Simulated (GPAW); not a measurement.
KI (Fm-3m), treated twice.

It takes space group Fm-3m (No. 225, cubic). The conventional cell has a = 7.066 Å, b = 7.066 Å, c = 7.066 Å, α = 90.00°, β = 90.00°, γ = 90.00°. Nearest to K lie 6 I at 3.53 Å. I has 6 K at 3.53 Å nearest. Farther neighbours and most contacts between anions are not listed.

```xyz
2
Lattice="0.0000 3.5328 3.5328 3.5328 0.0000 3.5328 3.5328 3.5328 0.0000" Properties=species:S:1:pos:R:3 pbc="T T T"
K     0.0000    0.0000    0.0000
I     3.5328    3.5328    3.5328
```

The cell and positions come from the Crystallography Open Database and are kept as given unless a step says otherwise. Spin-orbit coupling is left out unless a run names it.

The first (GPAW, G0W0 on PBE, PAW, 4×4×4 mesh, 463 bands, screening to 175 eV, Godby-Needs plasmon pole) moved the gap on the mesh from 3.98 eV to 6.14 eV.

Q: What gap does the second give (GPAW, G0W0 on PBE, PAW, 4×4×4 mesh, 463 bands, screening to 175 eV, multipole)?

6.11 eV, that is −0.03 eV from the first. These two treatments agree here; that need not hold for other pole counts or grids.

These stock PAW sets were not made for GW; the filled d or f shell of I lies in the frozen core, which bears on start and correction.

In the G0W0 run levels were corrected at 1 k point alone, so a gap called «on the mesh» is the least over those, and an edge elsewhere would be missed.

Wall times in the study that this comes from, which may hold more runs than are used here (GPAW, PBE, KI, 2 atoms, k-mesh 4×4×4, cutoff 450 eV), all on 4 MPI ranks of Arm Neoverse V2, shared host:

| run | bands | screening cutoff | frequencies | wall time |
| --- | --- | --- | --- | --- |
| states at fixed density | 473 | – | – | 20 s |
| G0W0 | 463 | 175 eV | plasmon pole | 3.9 min |
| G0W0 | 463 | 175 eV | – | 9.7 min |

Each time is that of one step. Some steps read the files of earlier runs, which need not all be listed here.

[Paths, hosts, dates, memory and timing lines, banners, echoed tables and standing remarks are left out of the program output.]

[Logs are printed without paths, hosts, clocks, repeated set-up lines and the standing remarks that a program may print on its own settings, such as how far it seeks lower states.]

[Runs of the session that timed out or met a known fault of the program may be left out.]

[Hosts, paths, dates, database ids (printed as entryN), source tags and the programs' standing remarks are cut or masked in the printed files.]
